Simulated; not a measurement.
## GaN (P6_3mc):N_i (6-fold void), thermodynamic levels from a 72-atom cell

Aim: at which Fermi levels does N_i (6-fold void) in GaN (P6_3mc) change its charge? The model is a cell of 72 host atoms with 1 N put in.

Program: an electronic-structure code. Level of theory: place-levels on HSE06 runs: charge-transition levels and formation energies with image-charge correction and potential alignment at the atomic sites; PAW set soft_1. Results are calculated unless marked as measured.

**What experiment says.**

“Thermoelectric Properties of GaN with Carrier Concentration Modulation: An Experimental and Theoretical Investigation” (2020, arxiv:2008.11387) quotes from earlier work for GaN, wurtzite (bulk crystal): band gap (direct gap at Gamma, literature experimental value) 3.4 eV [Rounded literature gap quoted in passing in the theory part; sample, method and …].

## Step 1: The structure

The cell holds 73 atoms: 36 Ga and 37 N. Its edges and angles: a = 9.550 Å, b = 9.550 Å, c = 10.368 Å, α = 90.0°, β = 90.0°, γ = 120.0°. It derives from GaN (space group P6_3mc). Nearest the centre at fractional (0.721, 0.776, 0.344): N73 at 0.00 Å, Ga65 at 1.87 Å, N67 at 1.87 Å, Ga41 at 1.87 Å, N43 at 1.87 Å, Ga66 at 1.87 Å, N68 at 1.87 Å, N35 at 2.91 Å.

As a file:

```xyz
73
Lattice="9.5498 0.0000 0.0000 -4.7749 8.2704 0.0000 0.0000 0.0000 10.3677" Properties=species:S:1:pos:R:3 pbc="T T T"
Ga    1.5916    0.9189    2.5873
Ga    0.0000    1.8379    5.1792
N     1.5916    0.9189    4.5405
N     0.0000    1.8379    1.9486
Ga    1.5916    0.9189    7.7711
Ga    0.0000    1.8379   10.3630
N     1.5916    0.9189    9.7243
N     0.0000    1.8379    7.1324
Ga    0.0000    3.6757    2.5873
Ga   -1.5916    4.5947    5.1792
N     0.0000    3.6757    4.5405
N    -1.5916    4.5947    1.9486
Ga    0.0000    3.6757    7.7711
Ga   -1.5916    4.5947   10.3630
N     0.0000    3.6757    9.7243
N    -1.5916    4.5947    7.1324
Ga   -1.5916    6.4325    2.5873
Ga   -3.1833    7.3515    5.1792
N    -1.5916    6.4325    4.5405
N    -3.1833    7.3515    1.9486
Ga   -1.5916    6.4325    7.7711
Ga   -3.1833    7.3515   10.3630
N    -1.5916    6.4325    9.7243
N    -3.1833    7.3515    7.1324
Ga    4.7749    0.9189    2.5873
Ga    3.1833    1.8379    5.1792
N     4.7749    0.9189    4.5405
N     3.1833    1.8379    1.9486
Ga    4.7749    0.9189    7.7711
Ga    3.1833    1.8379   10.3630
N     4.7749    0.9189    9.7243
N     3.1833    1.8379    7.1324
Ga    3.1833    3.6757    2.5873
Ga    1.5916    4.5947    5.1792
N     3.1833    3.6757    4.5405
N     1.5916    4.5947    1.9486
Ga    3.1833    3.6757    7.7711
Ga    1.5916    4.5947   10.3630
N     3.1833    3.6757    9.7243
N     1.5916    4.5947    7.1324
Ga    1.5916    6.4325    2.5873
Ga    0.0000    7.3515    5.1792
N     1.5916    6.4325    4.5405
N     0.0000    7.3515    1.9486
Ga    1.5916    6.4325    7.7711
Ga    0.0000    7.3515   10.3630
N     1.5916    6.4325    9.7243
N     0.0000    7.3515    7.1324
Ga    7.9582    0.9189    2.5873
Ga    6.3665    1.8379    5.1792
N     7.9582    0.9189    4.5405
N     6.3665    1.8379    1.9486
Ga    7.9582    0.9189    7.7711
Ga    6.3665    1.8379   10.3630
N     7.9582    0.9189    9.7243
N     6.3665    1.8379    7.1324
Ga    6.3665    3.6757    2.5873
Ga    4.7749    4.5947    5.1792
N     6.3665    3.6757    4.5405
N     4.7749    4.5947    1.9486
Ga    6.3665    3.6757    7.7711
Ga    4.7749    4.5947   10.3630
N     6.3665    3.6757    9.7243
N     4.7749    4.5947    7.1324
Ga    4.7749    6.4325    2.5873
Ga    3.1833    7.3515    5.1792
N     4.7749    6.4325    4.5405
N     3.1833    7.3515    1.9486
Ga    4.7749    6.4325    7.7711
Ga    3.1833    7.3515   10.3630
N     4.7749    6.4325    9.7243
N     3.1833    7.3515    7.1324
N     3.1833    6.4138    3.5639
```

Screening for the image-charge correction: ε∞ = (5.83, 5.83, 6.02), ε0 = (10.10, 10.10, 11.19), computed on the host (DFPT, PBEsol).

The cell's shortest repeat is 9.5 Å.

## Step 2: The runs of each charge state

A transition level is the Fermi level at which two charge states cost the same, so each charge needs its own total energy, at its own relaxed structure.

Random displacements of about 0.05 Å break the site symmetry at the start, so that the relaxation can reach a distorted minimum if there is one. Forces are taken at one point at (¼, ¼, ¼). The cell holds 3 electrons more than the neutral one, with a uniform background that keeps it neutral on the whole.

One state's input; the others differ in charge, spin, start and seed, and in occupations where the table says so.

The input, qm3.relax/input.yaml:

```yaml
crystal:
  lattice:
    - [3.18327261, 0.0, 0.0]
    - [-1.5916363, 2.75679494, 0.0]
    - [0.0, 0.0, 5.18383173]
  atoms:
    - { symbol: Ga, position: [0.666667, 0.333333, 0.499106] }
    - { symbol: Ga, position: [0.333333, 0.666667, 0.999106] }
    - { symbol: "N", position: [0.666667, 0.333333, 0.875894] }
    - { symbol: "N", position: [0.333333, 0.666667, 0.375894] }
  supercell: [3, 3, 2]
  defects:
    - { interstitial: { symbol: "N", position: [0.72109, 0.775513, 0.34375] } }
total_charge: -3
basis:
  ecutwfc: 500
  xc_grid: 2
hamiltonian:
  xc: r2scan
  pseudopotentials: { kind: paw, paw: { folder: soft_1 } }
kpoints:
  mp_grid: { grid: [1, 1, 1], shift: [0.25, 0.25, 0.25] }
scf:
  occupations: { method: fixed }
  max_iter: 100
output:
  forces: true
  charged_corrections:
    epsilon: [5.83, 5.83, 6.02]
    static_epsilon: [10.1, 10.1, 11.19]
    defect_position: [0.72109, 0.775513, 0.34375]
relax:
  f_tol: 0.02
  max_steps: 60
  random_displacement: { amplitude: 0.05, seed: 4259 }
checkpoint:
  write: "../qm3.relax.run"
  compress: false
  write_wavefunctions: true
  write_every: 100000
```

Run with:

```sh
dft run input.yaml --threads 32 --pin off --max-ram 84787MiB --backend cuda --events-out ev --progress --plain --runs-dir out --max-vram 78GiB
```

Exact exchange opens the gap and lessens the self-interaction that spreads bound carriers; this run is a single point that starts from the saved hybrid relaxation.

The run of this state that the levels use, under HSE06:

The input, qm3.hyb/input.yaml:

```yaml
crystal:
  checkpoint: "../qm3.hrelax.run"
  host: checkpoint
total_charge: -3
basis:
  ecutwfc: 420
  xc_grid: 2
hamiltonian:
  xc: hse06
  pseudopotentials: { kind: paw, paw: { folder: soft_1 } }
kpoints:
  mp_grid: { grid: [1, 1, 1], shift: [0.25, 0.25, 0.25] }
scf:
  occupations: { method: fixed }
  max_iter: 100
output:
  forces: true
  charged_corrections:
    epsilon: [5.83, 5.83, 6.02]
    static_epsilon: [10.1, 10.1, 11.19]
    defect_position: [0.72109, 0.775513, 0.34375]
  eigenvalues: true
  eigenstates: { localisation: true }
checkpoint:
  read: "../qm3.hrelax.run"
  write: "../qm3.hyb.run"
  compress: false
  write_wavefunctions: false
  write_every: 100000
```

Relaxations under r2SCAN at one point at (¼, ¼, ¼); times on 1 × NVIDIA GB200 with 32 threads of Arm Neoverse V2, shared host:

```
charge  moment (μB)  occupations    outcome  steps  largest displacement against the far atoms (Å)   time
    −3            0        fixed  converged     11                                            0.86    9 s
    −3            2        fixed  converged     13                                            0.94   15 s
    −2            1        fixed  converged     13                                            0.93   14 s
    −1            0        fixed  converged     12                                            1.02  9.8 s
    −1            2        fixed  converged     15                                            0.97   18 s
     0            1        fixed  converged     27                                            1.29   31 s
    +1            0        fixed  converged     20                                            1.32   16 s
    +1            2        fixed  converged     10                                            1.30   14 s
```

Relaxations under HSE06 at one point at (¼, ¼, ¼); times on 1 × NVIDIA GB200 with 32 threads of Arm Neoverse V2, shared host:

```
charge  moment (μB)  occupations    outcome  steps  largest displacement against the far atoms (Å)  time
    −3            0        fixed  converged      2                                            0.86  13 s
    −3            2        fixed  converged      2                                            0.94  24 s
    −2            1        fixed  converged      2                                            0.93  25 s
    −1            0        fixed  converged      4                                            1.03  22 s
    −1            2        fixed  converged      5                                            0.95  52 s
     0            1        fixed  converged      4                                            1.29  39 s
    +1            0        fixed  converged      4                                            1.32  33 s
    +1            2        fixed  converged      4                                            1.30  36 s
```

Single points under HSE06 at one point at (¼, ¼, ¼); times on 1 × NVIDIA GB200 with 32 threads of Arm Neoverse V2, shared host:

```
charge  moment (μB)  occupations    outcome   time
    −3            0        fixed  converged  7.4 s
    −3            2        fixed  converged   18 s
    −2            1        fixed  converged   18 s
    −1            0        fixed  converged    7 s
    −1            2        fixed  converged   17 s
     0            1        fixed  converged   18 s
    +1            0        fixed  converged  6.8 s
    +1            2        fixed  converged   16 s
```

Distances (Å) from N73 to the nearest atoms after relaxation with HSE06:

```
charge  moment (μB)       1.       2.       3.       4.       5.      6.
    −3            0  Ga 1.89  Ga 1.93  Ga 1.93  Ga 2.20  Ga 2.21  N 2.34
    −3            2  Ga 1.88  Ga 1.89  Ga 1.89   N 2.40   N 2.40  N 2.42
    −2            1  Ga 1.88  Ga 1.88  Ga 1.89   N 2.40   N 2.40  N 2.42
    −1            0   N 1.45  Ga 1.82  Ga 1.84  Ga 2.25  Ga 2.44  N 2.66
    −1            2  Ga 1.92  Ga 1.95  Ga 1.99   N 2.31   N 2.31  N 2.38
     0            1   N 1.34  Ga 1.88  Ga 1.88  Ga 2.59  Ga 2.66  N 2.72
    +1            0   N 1.25  Ga 1.93  Ga 1.94  Ga 2.64  Ga 2.71  N 2.79
    +1            2   N 1.26  Ga 1.94  Ga 1.94  Ga 2.63  Ga 2.74  N 2.83
```

## Step 3: Placing the levels, r2SCAN

r2SCAN is run to see how far the result rests on the functional, though not on the errors that semilocal functionals share; the sampling changes too, to a 2×2×2 shifted mesh, so differences hold both changes.

The input, qm3.semi/input.yaml:

```yaml
crystal:
  checkpoint: "../qm3.relax.run"
  host: checkpoint
total_charge: -3
basis:
  ecutwfc: 500
  xc_grid: 2
hamiltonian:
  xc: r2scan
  pseudopotentials: { kind: paw, paw: { folder: soft_1 } }
kpoints:
  mp_grid: { grid: [2, 2, 2], shift: [0.5, 0.5, 0.5] }
scf:
  occupations: { method: fixed }
  max_iter: 100
output:
  forces: true
  charged_corrections:
    epsilon: [5.83, 5.83, 6.02]
    static_epsilon: [10.1, 10.1, 11.19]
    defect_position: [0.72109, 0.775513, 0.34375]
  eigenvalues: true
  eigenstates: { localisation: true }
checkpoint:
  read: "../qm3.relax.run"
  write: "../qm3.semi.run"
  compress: false
  write_wavefunctions: false
  write_every: 100000
```

The job ended after 3.3 s (1 × NVIDIA GB200 with 32 threads of Arm Neoverse V2, shared host; peak memory 1.6 GiB).

The input, levels.semi.yaml:

```yaml
host:
  run: host.semi.run
states: [qm3.semi.run, qm3_M2.semi.run, qm2_M1.semi.run, qm1.semi.run, qm1_M2.semi.run, q0_M1.semi.run, qp1.semi.run, qp1_M2.semi.run]
geometry_from:
  qm3.semi.run: qm3.relax.run
  qm3_M2.semi.run: qm3_M2.relax.run
  qm2_M1.semi.run: qm2_M1.relax.run
  qm1.semi.run: qm1.relax.run
  qm1_M2.semi.run: qm1_M2.relax.run
  q0_M1.semi.run: q0_M1.relax.run
  qp1.semi.run: qp1.relax.run
  qp1_M2.semi.run: qp1_M2.relax.run
  host.semi.run: host.relax.run
chemical_potentials:
  "N":
    energy: -384.814403
    dataset: "<sha256 of the dataset>"
```

Run with:

```sh
dft place-levels levels.semi.yaml -- --threads 32 --pin off --max-ram 84787MiB --backend cuda --max-vram 78GiB
```

Numbers of over 12 decimals in the logs are rounded to 6 here.

Output:

```text
(+1/0) 1.496 eV above the valence edge, 0.856 eV under the conduction edge
(0/-1) 2.097 eV above the valence edge, 0.255 eV under the conduction edge
(-1/-2) 4.864 eV above the valence edge, in the conduction band; not on the lower envelope
(-2/-3) 2.876 eV above the valence edge (+3.165 eV without the band-filling correction), in the conduction band; not on the lower envelope
(-1/-3) 3.870 eV above the valence edge (+4.015 eV without the band-filling correction), in the conduction band: charges between them are lowest nowhere
formation energy of charge +1: +3.338 eV with the Fermi level at the valence edge
formation energy of charge 0: +4.834 eV with the Fermi level at the valence edge
formation energy of charge -1: +6.931 eV with the Fermi level at the valence edge
formation energy of charge -2: +11.795 eV with the Fermi level at the valence edge
formation energy of charge -3: +14.672 eV with the Fermi level at the valence edge
  edges by r2scan, gap 2.352 eV; the host is sampled to repeats of 19.10 Å
[... the lines on each state left out ...]
```

Wall time 0.46 s (32 threads).

Under r2SCAN the gap is 2.35 eV, (+1/0) 1.50, (0/−1) 2.10, (−1/−2) 4.86 (outside the gap), (−2/−3) 2.88 (outside the gap) (with band filling) eV.

## Step 4: What a wrong or other choice does

In this try the input is made faulty on purpose, to show what that does.

Another version of the file is tried.

levels.semi.try.yaml is levels.semi.yaml with these lines changed:

```diff
-  run: host.semi.run
+  run: qm3.semi.run
-  host.semi.run: host.relax.run
```

Run with:

```sh
dft place-levels levels.semi.try.yaml -- --threads 32 --pin off --max-ram 84787MiB --backend cuda --max-vram 78GiB
```

Output:

```text
Error: host (qm3.semi.run): the run's cell bears a charge of -3 e: a host is neutral
```

Wall time 0.04 s (32 threads of Arm Neoverse V2, shared host).

The change: a defect cell named as host.

No levels were formed: the file was rejected.

(Continued in part 2 of 2.)

[Logs are printed without paths, hosts, clocks, repeated set-up lines and the standing remarks that a program may print on its own settings, such as how far it seeks lower states.]

[Hosts, paths, dates, database ids (printed as entryN), source tags and the programs' standing remarks are cut or masked in the printed files.]

[Where a table of states has a column of steps, it counts the stored structures, which are thinned; the runs took as many ionic steps or more.]

[A defect's name tells the site on which it was built; relaxed atoms can leave that site.]

[For some hosts the program warned that the k-mesh of the response run may be too coarse for force constants and the static dielectric constant; such warnings are not shown here.]
